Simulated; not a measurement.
# H_O (−1) in a 80-atom cell of In2O3 (R-3c), part 2 of 2

Aim: the structure, spin and electronic states of H_O in In2O3 (R-3c) with charge −1. The model is a cell of 80 host atoms with 1 O taken out and 1 H put in.

Plane-wave PAW DFT, r2SCAN; relaxation and single points of a defect supercell at fixed charge in a uniform background.

So far: The starting structure; Geometry, r2SCAN.

**3. Single point on the relaxed structure**

Level of this step: plane-wave PAW DFT, r2SCAN; single point of a charged defect supercell on the structure relaxed with r2SCAN; PAW set soft_1.

The relaxed structure is kept and the sampling changed to a 2×2×2 shifted mesh. This run also reports how far each state near the gap is spread.

The sampling is now a 2×2×2 shifted mesh.

Contents of qm1.point/input.yaml:

```yaml
crystal:
  checkpoint: "../qm1.relax.run"
  host: checkpoint
total_charge: -1
basis:
  ecutwfc: 500
  xc_grid: 2
hamiltonian:
  xc: r2scan
  pseudopotentials: { kind: paw, paw: { folder: soft_1 } }
kpoints:
  mp_grid: { grid: [2, 2, 2], shift: [0.5, 0.5, 0.5] }
scf:
  occupations: { method: fermi_dirac, width: 0.01 }
  max_iter: 100
output:
  forces: true
  eigenvalues: true
  charged_corrections:
    epsilon: [5.22, 5.22, 4.98]
    static_epsilon: [12.14, 12.14, 15.15]
    defect_position: [0.523294, 0.375, 0.726706]
  eigenstates: { localisation: true }
  populations: true
  band_densities: [{ bands: [v1, v1] }, { bands: [c1, c1] }]
  write_density: true
  write_potential: true
  volumetric_format: npy
checkpoint:
  read: "../qm1.relax.run"
  write: "../qm1.point.run"
  compress: false
  write_wavefunctions: false
  write_every: 100000
```

The run is started by

```bash
> dft run input.yaml --threads 4 --pin off --max-ram 15073MiB --backend cpu --events-out ev --progress --plain --runs-dir out
```

Numbers of over 12 decimals in the logs are rounded to 6 here.

Log:

```text
[...]
crystal.checkpoint: the structure is that of <dir>, a `relax` run, at its step 6: its result, under r2scan at a charge of -1 e; 80 atoms read, 0 with a starting moment; crystal.structure_sha256 for this input is
[...]
Crystal: 80 atoms, lattice volume = 1020.616 Å³
Basis set: ecut = 500 eV, 25859 PW (Γ), exchange–correlation on 180×180×180 points (8 copies of the dense FFT grid, shifted against one another)
Bands: 430, of which v1, the nominal top of the filled ones, is band 350 counted from 1 (349 counted from 0)
Symmetry: 1 space group operations
[...]
k-points: 4 of 8 (time reversal used)
[...]
SCF iter   8: F=-206327.682773 eV  HF=-206327.682773 eV  |F-HF|=1.48e-9  |Δ(HF+E_count)|=   4.54e-9  Δρ=1.13e-6  dr2=1.17e-8  dr2_τ=1.10e-9  ethr=1.43e-11  ⟨swp⟩=11.0  Hψ=10208  notcnv=0
SCF 1 converged in 8 iterations: F = -206327.682773 eV  dr2 = 1.17e-8
[...]
SCF converged after 8 iterations
Free energy (F): -206327.682773 eV
[...]
Internal energy: -206327.682773 eV  (E = F + TS)
E sigma→0 (E₀):  -206327.682773 eV
Fermi energy:    11.900544 eV
[...]
--- Forces (eV/Å), atoms counted from 1 ---
  atom   1  In    -0.00469660    -0.00304594    -0.05016978
  atom   2  In    -0.00125319    -0.00286583     0.03274833
  [... 3 atoms left out ...]
  atom   6  O      0.00847418    -0.00737281     0.01513735
  [... 4 atoms left out ...]
  atom  11  In     0.04197396     0.01894068     0.10269578
  atom  12  In     0.00271001     0.02416625    -0.09968169
  [... 5 atoms left out ...]
  atom  18  O      0.03227700    -0.01610218    -0.09046668
  atom  19  O     -0.03015207     0.02540443    -0.06701986
  [... 17 atoms left out ...]
  atom  37  O     -0.01929269    -0.00360151    -0.00346860
  atom  38  O     -0.02950117     0.01273247     0.08345184
  [... 14 atoms left out ...]
  atom  53  In    -0.05191964    -0.01241270     0.08651454
  [... 1 atom left out ...]
  atom  55  H     -0.00674464     0.00063541    -0.00267972
  [... 18 atoms left out ...]
  atom  74  In    -0.00158076    -0.04666234    -0.08827975
  [... 6 atoms left out ...]
  max |Σ_I F_I| component: 4.57e-4 eV/Å
[...]
F Makov-Payne    = n/a  (the rows are of the electrons' constant alone; dft place-levels tells what screens the charge)
[...]
--- Band table (eV) ---
[...]
[... further k-points left out ...]
--- Löwdin populations: 80 sites ---
  site symbol       q [e]
     0     In     11.7750
     1     In     11.7731
  [... 3 atoms left out ...]
     5      O      6.7853
  [... 4 atoms left out ...]
    10     In     11.8035
    11     In     11.8040
  [... 5 atoms left out ...]
    17      O      6.7850
    18      O      6.7911
  [... 17 atoms left out ...]
    36      O      6.7852
    37      O      6.7850
  [... 14 atoms left out ...]
    52     In     11.8590
  [... 1 atom left out ...]
    54      H      1.2266
  [... 18 atoms left out ...]
    73     In     11.8586
  [... 6 atoms left out ...]
  spilling = 0.003679 (of n_electrons = 700.000000)
--- Band densities, each state counted as filled ---
  window                                       electrons  max residual (eV)  cut levels
  bands: [v1, v1]                               2.000000             1.4e-9           0
  bands: [c1, c1]                               2.000000             8.1e-5           0
```

Wall time 3.6 min (4 threads of Arm Neoverse V2, shared host); peak memory 9.5 GiB.

Under r2SCAN at a 2×2×2 shifted mesh the largest force component on this structure is 0.10 eV/Å, so it isn't at rest in these settings.

States next to the filling edge at the first k-point, on the run's own zero (eigenstates.tsv). The participation number counts the atoms that a state is spread over, of 80; bands count from 0.

```tsv
spin	band	energy (eV)	occupation	participation	largest share on	share
both	344	8.358	2.00	42.0	O58	0.04
both	345	8.366	2.00	40.7	O25	0.05
both	346	8.390	2.00	34.4	O69	0.06
both	347	8.393	2.00	44.7	O40	0.04
both	348	8.408	2.00	36.3	O10	0.05
both	349	10.780	2.00	78.1	H55	0.02
both	350	12.414	0.00	71.8	H55	0.03
both	351	12.937	0.00	17.5	H55	0.13
both	352	13.227	0.00	28.1	H55	0.08
both	353	13.726	0.00	50.8	In11	0.05
both	354	13.814	0.00	58.4	In3	0.03
```

Under r2SCAN at the first k-point of a 2×2×2 shifted mesh, the highest filled state is spread over 78 of 80 atoms, and the lowest empty one, 1.63 eV above it, is spread over 72 of 80 atoms.

Löwdin populations of the atoms near the centre, and their excess over far atoms of the same element, which can also hold differences between inequivalent host sites (the log counts sites from 0):

```tsv
atom	distance from the centre (Å)	electrons	excess
H55	0.31	1.227	-
In53	2.16	11.859	0.083
In74	2.16	11.859	0.083
In12	2.39	11.804	0.028
In11	2.39	11.803	0.028
O6	2.74	6.785	-0.005
O37	2.74	6.785	-0.005
O18	2.89	6.785	-0.006
```

Smooth density of the highest filled band in the bc plane at fractional x = 0.523, through the centre, with atoms of O and In and H within 0.45 Å of it.

Ten even steps from '0' (0.03 × 1e-2 Å⁻³) to '9' (2.83 × 1e-2 Å⁻³), each cell a mean:
```
000000000000000000000000000000000
000000000000000000000000000000000
000000000000011000000000000001110
000000000000001000000000000000110
001200000000000000010000000000000
001530000011110000012100000253000
000120000012541100002200000068200
000000000001243211100000000003200
000000000000011111100000000000000
000000000000000011100000000000000
010000000000000001100010000000000
001000000000000000111000000000000
000000000000000000000000000000000
000000000000000000000000000000000
000000000000000000000000000001110
000000000000000000000000000000110
000000000000000000000000000000000
001320000014300000023100000143000
000110000004871000002200000169400
010000000000242000000000000013300
000000000000000000000000000000000
100000000000000000000000000000000
110001000000000001100010000000000
011100000000000000010000000000000
```
Columns run along b (11.6 Å), rows up along c (11.6 Å). Atoms in or near the plane, at fractional coordinates: O at (0.13, 0.27), O at (0.13, 0.77), O at (0.63, 0.27), O at (0.62, 0.77), In at (0.07, 0.07), O at (0.37, 0.23), In at (0.07, 0.57), H at (0.37, 0.70), In at (0.57, 0.07), O at (0.88, 0.23), O at (0.88, 0.73).

Smooth density of the lowest empty band in the bc plane at fractional x = 0.523, through the centre, with atoms of O and In and H within 0.45 Å of it.

Ten steps, logarithmic in the rise over the least value, from '0' (0.03 × 1e-2 Å⁻³) to '9' (4.08 × 1e-2 Å⁻³), each cell a mean:
```
223333222211244444444332211113333
322222212234455543333322222233444
321112211234566543222332212344554
310012332124566541101233211134555
323432444422456541564234322332344
324674356554455653487524434787534
443465246666666665346533433699843
454322024565666666542222333257752
444443113454434566555432233211212
543244321123321345434543111111123
554345421001220024443443100012234
455544432000122112343333210012233
334444433212233211122222211123333
322333333333444431011111112233444
321122222334455431000111111234444
200012222112445430000011100013443
213531232034323320343212101232233
214664122158862221366522212577412
222454122137985122145532212589731
233221012214775123321111221157630
333332112221122134333211111001201
332233321112212344312332111100012
343233321001223345532332100011112
334433321100233444544433100012222
```
Columns run along b (11.6 Å), rows up along c (11.6 Å). Atoms in or near the plane, at fractional coordinates: O at (0.13, 0.27), O at (0.13, 0.77), O at (0.63, 0.27), O at (0.62, 0.77), In at (0.07, 0.07), O at (0.37, 0.23), In at (0.07, 0.57), H at (0.37, 0.70), In at (0.57, 0.07), O at (0.88, 0.23), O at (0.88, 0.73).

Valence density in the bc plane at fractional x = 0.523, through the centre, with atoms of O and In and H within 0.45 Å of it. It is the smooth field of the valence electrons, not physical close to the nuclei.

Ten steps, logarithmic in the rise over the least value, from '0' (0.0 e/Å³) to '9' (7.1 e/Å³), each cell a mean:
```
000122222344431000012222123443210
000011111134443200000111112345421
111000000012344321110000011245542
233321000001233333432100112233433
346653211111111224676421124554322
246886421123321123688642235798632
224676532124553222467753224799853
344444421112444334444442112468864
577643211101123335776322111124444
479974211110001125898632121101122
257886322332100013588742233210000
013565322343210000245542234432000
001122222244431000012222123443210
000001111134543100000111112345421
111000000123454321100000011245542
233321001223344333332100112233433
346653112355532224566421124554322
246875322468874223578742235798632
234676432358997422357753224799853
344455421135787544444443212468864
577643211112344446876322111124444
479974211110011236898632111101122
247886322332100013688742233210000
013565322344210001245542234432000
```
Columns run along b (11.6 Å), rows up along c (11.6 Å). Atoms in or near the plane, at fractional coordinates: O at (0.13, 0.27), O at (0.13, 0.77), O at (0.63, 0.27), O at (0.62, 0.77), In at (0.07, 0.07), O at (0.37, 0.23), In at (0.07, 0.57), H at (0.37, 0.70), In at (0.57, 0.07), O at (0.88, 0.23), O at (0.88, 0.73).

**4. Results**

```yaml
charge: −1
total_moment: none, the run has no spin polarisation
energy_gained_in_the_first_finished_relaxation_of_this_state_as_set_up: 1.84 eV, from the randomly displaced start
largest_displacement_from_the_ideal_sites: 0.31 Å
neighbours_of_h55: In 2.02, In 2.02, In 2.62, In 2.63, O 2.92, O 2.93, O 2.97, O 2.97 Å
move_of_h55_off_its_site: 0.31 Å
highest_filled_state_at_the_first_k_point: spread over 78 of 80 atoms
lowest_empty_state_at_the_first_k_point: 1.63 eV above it, spread over 72 of 80 atoms
```

What this shows: At charge −1 the cell relaxes by 1.84 eV from its start (a figure that depends in part on that start) in its first finished relaxation; after the last one (r2SCAN) atoms stand up to 0.31 Å from the ideal sites; at the first k-point the highest filled state is spread over 78 of 80 atoms and the lowest empty one lies 1.63 eV above it. The energy fell by 1.841 eV from the randomly displaced start; against the sites as typed, H55 ends farthest off, by 0.31 Å, once the mean shift is taken out. What this leaves open: r2SCAN makes the gap too small and tends to spread out bound carriers; spin–orbit coupling, which can matter with heavy atoms, is left out; force components of up to 0.10 eV/Å remain in a run at the final settings.

[Logs are printed without paths, hosts, clocks, repeated set-up lines and the standing remarks that a program may print on its own settings, such as how far it seeks lower states.]

[Hosts, paths, dates, database ids (printed as entryN), source tags and the programs' standing remarks are cut or masked in the printed files.]

[A defect's name tells the site on which it was built; relaxed atoms can leave that site.]

[For some hosts the program warned that the k-mesh of the response run may be too coarse for force constants and the static dielectric constant; such warnings are not shown here.]
